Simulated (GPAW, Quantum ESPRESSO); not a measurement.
# AlHO2 (delta-AlOOH, Pmn2_1): the O K absorption edge, part 2 of 6

Do two independent programs agree on the O K edge of AlHO2 (delta-AlOOH, Pmn2_1)? The same cell and functional are run with XSpectra and with GPAW.

Quantum ESPRESSO 7.5 and GPAW 26.7.0; core-hole supercells, plane-wave PAW LDA.

So far. Step 2 (Ground state of the crystal (Quantum ESPRESSO)): The mesh shows a gap of 5.95 eV, so the hole is first treated in a charged cell, without the excited electron. Step 3 (Spectrum without a core hole, O atom 3 (Quantum …): Main maxima below 24 eV (height): 8.4 eV (3.16), 13.6 eV (0.56), 17.6 eV (0.55) and 22.3 eV (0.75). A K edge sees empty p states on the absorber.

### Step 6. The atom with a core hole (Quantum ESPRESSO)

Level of this step: all-electron atom with a core hole and its PAW potential, LDA, scalar-relativistic (Quantum ESPRESSO).

The frozen core must hold the hole, so the absorber gets a data set of its own.

File O.lda-n-kjpaw-1sch.ld1.in:

```
&input
   title='O', zed=8., rel=1, iswitch=3, dft='PZ',
   config='1s1 2s2 2p5'
/
&inputp
   file_pseudopw='O.lda-n-kjpaw-1sch.UPF', author='',
   lpaw=.true.,
   pseudotype=3,
   lloc=-1,
   rcloc=1.1,
   which_augfun='PSQ',
   rmatch_augfun_nc=.true.,
   nlcc=.true.,
   new_core_ps=.true.,
   rcore=0.7,
   tm=.true.,
   zval=7,
   lgipaw_reconstruction=.true., use_paw_as_gipaw=.true.
/
4
2S  1  0  2.00  0.00  1.00  1.30  0.0
2S  1  0  0.00  1.00  1.00  1.30  0.0
2P  2  1  5.00  0.00  0.90  1.35  0.0
2P  2  1  0.00  0.05  0.90  1.35  0.0
```

Started as:

```console
$ ld1.x < O.lda-n-kjpaw-1sch.ld1.in > O.lda-n-kjpaw-1sch.ld1.out
```

The log of the run:

```text
     [... banner and references ...]
PAW data will be used for GIPAW calculation
     --------------------------- All-electron run ----------------------------

     O
     scalar relativistic calculation

     atomic number is  8.00
     dft =PZ   lsd =0 sic =0 latt =0  beta=0.20 tr2=1.0E-14
     Exchange-correlation= PZ
                           (   1   1   0   0   0   0   0)
     mesh =1095 r(mesh) =  99.04343 a.u. xmin = -7.00 dx = 0.01250
     1 Ry =  13.60569312 eV, c = 137.03599908

     n l     nl                  e(Ry)          e(Ha)          e(eV)
     1 0     1S 1( 1.00)       -41.9355       -20.9678      -570.5619
     2 0     2S 1( 2.00)        -1.9275        -0.9637       -26.2246
     2 1     2P 1( 5.00)        -0.8665        -0.4332       -11.7888

     final scf error:  4.0E-15 reached in  24 iterations

     Etot =    -110.050736 Ry,     -55.025368 Ha,   -1497.316544 eV

     Ekin =     109.503055 Ry,      54.751527 Ha,    1489.864957 eV
     Encl =    -270.735536 Ry,    -135.367768 Ha,   -3683.544616 eV
     Eh   =      63.959833 Ry,      31.979916 Ha,     870.217855 eV
     Exc  =     -12.778088 Ry,      -6.389044 Ha,    -173.854739 eV

     normalization and overlap integrals

     s(1S/1S) =  1.000000  <r> =   0.1934  <r2> =    0.0503  r(max) =   0.1266
     s(1S/2S) = -0.000240
     s(2S/2S) =  1.000000  <r> =   1.0741  <r2> =    1.4086  r(max) =   0.8151
     s(2P/2P) =  1.000000  <r> =   1.0981  <r2> =    1.6070  r(max) =   0.7104

     ------------------------ End of All-electron run ------------------------

     --------------------- Generating PAW atomic setup --------------------

      Generating local potential from pseudized AE potential:
      Matching radius rcloc =   1.1000

[...]
(   1   1   0   0   0   0   0)
     mesh =1095 r(mesh) =  99.04343 a.u. xmin = -7.00 dx = 0.01250
     1 Ry =  13.60569312 eV, c = 137.03599908

     n l     nl                  e(Ry)          e(Ha)          e(eV)
[...]
final scf error:  4.0E-15 reached in  24 iterations

     Etot =    -110.050736 Ry,     -55.025368 Ha,   -1497.316544 eV

     Ekin =     109.503055 Ry,      54.751527 Ha,    1489.864957 eV
     Encl =    -270.735536 Ry,    -135.367768 Ha,   -3683.544616 eV
     Eh   =      63.959833 Ry,      31.979916 Ha,     870.217855 eV
     Exc  =     -12.778088 Ry,      -6.389044 Ha,    -173.854739 eV

     normalization and overlap integrals

     s(1S/1S) =  1.000000  <r> =   0.1934  <r2> =    0.0503  r(max) =   0.1266
     s(1S/2S) = -0.000240
     s(2S/2S) =  1.000000  <r> =   1.0741  <r2> =    1.4086  r(max) =   0.8151
     s(2P/2P) =  1.000000  <r> =   1.0981  <r2> =    1.6070  r(max) =   0.7104

     ------------------------ End of All-electron run ------------------------

     ---------------------- Testing the pseudopotential ----------------------

     O
     scalar relativistic calculation

     atomic number is  8.00   valence charge is  7.00
     dft = SLA  PZ   NOGX NOGC   lsd =0 sic =0 latt =0  beta=0.20 tr2=1.0E-14
     mesh =1095 r(mesh) =  99.04343 xmin = -7.00 dx = 0.01250

     n l     nl             e AE (Ry)        e PS (Ry)    De AE-PS (Ry)
     1 0     2S   1( 2.00)       -1.92747       -1.92748        0.00000
     2 1     2P   1( 5.00)       -0.86646       -0.86647        0.00001

     eps = 5.7E-18  iter =  4

     Etot =    -110.050736 Ry,     -55.025368 Ha,   -1497.316544 eV
     Etotps =   -50.907907 Ry,     -25.453954 Ha,    -692.637362 eV

     Ekin =      48.297585 Ry,      24.148792 Ha,     657.122117 eV
     Encl =    -128.150435 Ry,     -64.075217 Ha,   -1743.575486 eV
     Ehrt =      41.723026 Ry,      20.861513 Ha,     567.670689 eV
     Ecxc =     -12.778083 Ry,      -6.389042 Ha,    -173.854681 eV
     (Ecc =      -0.066544 Ry,      -0.033272 Ha,      -0.905381 eV)

     ---------------------- End of pseudopotential test ----------------------
```

The job ended after 0.65 s (1 MPI rank of Arm Neoverse V1, shared host; peak memory 0.12 GiB).

Removing the core electron and adding it to the valence shell costs the free atom 530.6 eV.

### Step 7. Supercell with FCH, O atom 3 (Quantum ESPRESSO)

The holes are 6.3 Å apart. The excited electron is left out and a uniform background balances the charge.

File scf.in:

```
&control
   calculation='scf', prefix='x', pseudo_dir='../pp', outdir='tmp', tprnfor=.true.
/
&system
   ibrav=0, nat=32, ntyp=4, nbnd=68
   ecutwfc=50, ecutrho=360
   occupations='fixed'
   tot_charge=1
/
&electrons
   conv_thr=3.2e-07, electron_maxstep=120
   mixing_beta=0.5
/
ATOMIC_SPECIES
Al 1.0 Al.lda-nl-kjpaw.UPF
O0 1.0 O.lda-n-kjpaw-1sch.UPF
O 1.0 O.lda-n-kjpaw.UPF
H 1.0 H.lda-n-kjpaw.UPF
CELL_PARAMETERS angstrom
  0.00000000 4.22417000 4.71247000
  0.00000000 -4.22417000 4.71247000
  5.66406000 -4.22417000 0.00000000
ATOMIC_POSITIONS crystal
Al   0.51245000 0.98755000 0.25000000
Al   0.01245000 0.48755000 0.25000000
Al   0.26245000 0.23755000 0.75000000
Al   0.76245000 0.73755000 0.75000000
Al   0.36255000 0.63745000 0.00000000
Al   0.86255000 0.13745000 0.00000000
Al   0.11255000 0.88745000 0.50000000
Al   0.61255000 0.38745000 0.50000000
O0   0.05110000 0.80190000 0.25000000
O    0.55110000 0.30190000 0.25000000
O    0.80110000 0.05190000 0.75000000
O    0.30110000 0.55190000 0.75000000
O    0.17690000 0.17610000 0.00000000
O    0.67690000 0.67610000 0.00000000
O    0.92690000 0.42610000 0.50000000
O    0.42690000 0.92610000 0.50000000
O    0.45235000 0.70365000 0.25000000
O    0.95235000 0.20365000 0.25000000
O    0.20235000 0.95365000 0.75000000
O    0.70235000 0.45365000 0.75000000
O    0.57865000 0.07735000 0.00000000
O    0.07865000 0.57735000 0.00000000
O    0.32865000 0.32735000 0.50000000
O    0.82865000 0.82735000 0.50000000
H    0.71660000 0.26680000 0.25000000
H    0.21660000 0.76680000 0.25000000
H    0.46660000 0.51680000 0.75000000
H    0.96660000 0.01680000 0.75000000
H    0.64180000 0.84160000 0.00000000
H    0.14180000 0.34160000 0.00000000
H    0.39180000 0.09160000 0.50000000
H    0.89180000 0.59160000 0.50000000
K_POINTS automatic
4 4 4 0 0 0
```

Started as:

```console
$ OMP_NUM_THREADS=1 mpirun --oversubscribe --bind-to none -np 4 pw.x -nk 4 -in scf.in > scf.out
```

The log of the run:

```text
     [... banner and references ...]
[banner, memory and clock lines left out]
using ibrav=0 with symmetry is DISCOURAGED, use correct ibrav instead

     G-vector sticks info

     bravais-lattice index     =            0
     lattice parameter (alat)  =      11.9593  a.u.
     unit-cell volume          =    1521.7539 (a.u.)^3
     number of atoms/cell      =           32
     number of atomic types    =            4
     number of electrons       =       128.00
     number of Kohn-Sham states=           68
     kinetic-energy cutoff     =      50.0000  Ry
     charge density cutoff     =     360.0000  Ry
     scf convergence threshold =      3.2E-07
     mixing beta               =       0.5000
     number of iterations used =            8  plain     mixing
     Exchange-correlation= SLA  PZ   NOGX NOGC
                           (   1   1   0   0   0   0   0)

     celldm(1)=  11.959292  celldm(2)=   0.000000  celldm(3)=   0.000000
     celldm(4)=   0.000000  celldm(5)=   0.000000  celldm(6)=   0.000000

     crystal axes: (cart. coord. in units of alat)
               a(1) = (   0.000000   0.667475   0.744633 )
               a(2) = (   0.000000  -0.667475   0.744633 )
               a(3) = (   0.894996  -0.667475   0.000000 )

     reciprocal axes: (cart. coord. in units 2 pi/alat)
               b(1) = (  0.558662  0.749092  0.671472 )
               b(2) = ( -0.558662 -0.749092  0.671472 )
               b(3) = (  1.117323  0.000000 -0.000000 )

     PseudoPot. #1 for Al:     Pseudo is Projector augmented-wave + core cor, Zval =  3.0

     ../pp/O.lda-n-kjpaw-1sch.UPF
     Pseudo is Projector augmented-wave + core cor, Zval =  7.0
     Shape of augmentation charge: PSQ
[...]
total energy              =    -976.15633685 Ry
     estimated scf accuracy    <       0.00001432 Ry

     iteration # 12     ecut=    50.00 Ry     beta= 0.50
     Davidson diagonalization with overlap
     ethr =  1.12E-08,  avg # of iterations =  4.4

     End of self-consistent calculation

          k = 0.0000 0.0000 0.0000 (  9069 PWs)   bands (ev):

   -18.0065 -12.9001 -11.5565 -11.5458 -11.5104 -11.4405 -11.3777 -11.0615
   -10.6207 -10.2371 -10.2029 -10.1173  -9.9445  -9.8162  -9.4866  -9.3815
    -4.6800  -3.2744  -2.8452  -0.9505   0.3167   0.3698   0.5030   0.6007
[...]
4.5532   4.5834   4.6436   4.7800   4.7871   4.9478   5.2762   5.3480
     5.4891   5.5484   5.6795   5.7427   5.9400   5.9762   6.2715   6.5311
    12.0104  15.1402  15.1760  15.4482

     [... bands of 23 further k-points ...]

     highest occupied, lowest unoccupied level (ev):     6.5311   12.0104

!    total energy              =    -976.15634379 Ry
     total all-electron energy =     -6238.410554 Ry
     estimated scf accuracy    <       0.00000023 Ry

     The total energy is the sum of the following terms:
     one-electron contribution =    -114.37204707 Ry
     hartree contribution      =     147.40344712 Ry
     xc contribution           =    -148.32068590 Ry
     ewald contribution        =    -463.69537544 Ry
     one-center paw contrib.   =    -397.17168250 Ry

     convergence has been achieved in  12 iterations

     Forces acting on atoms (cartesian axes, Ry/au):

     atom    1 type  1   force =     0.00000000   -0.01805480    0.01739552
     atom    2 type  1   force =     0.00000000    0.06275788   -0.10181913
     atom    3 type  1   force =     0.00236609   -0.00268734   -0.01100257
[...]
atom   31 type  4   force =    -0.00241840   -0.00689895    0.00418195
     atom   32 type  4   force =     0.00904848   -0.01320591    0.00009594

     Total force =     0.319323     Total SCF correction =     0.000268

     XML data file, charge density, pseudopotentials, collected wavefunctions
```

It took 3.3 min on 4 MPI ranks; peak memory 0.29 GiB; 13 min of CPU time.

Energy with the hole: -84877.900 eV, cores included.

(Part 2 of 6 ends here.)

[Banner, clock and machine lines of the logs are left out without a mark of their own.]

[Logs are printed without paths, hosts, clocks, repeated set-up lines and the standing remarks that a program may print on its own settings, such as how far it seeks lower states.]

[Hosts, paths, dates, database ids (printed as entryN), source tags and the programs' standing remarks are cut or masked in the printed files.]

[Lists of maxima count a maximum above −3 eV only where it reaches 4 % of the highest in the window and stands out from its surroundings by 2 % of it (1.5 % where it reaches 55 %); shoulders and weaker maxima are passed over, and of the rest the first, up to two pre-edge ones and the few strongest are named.]
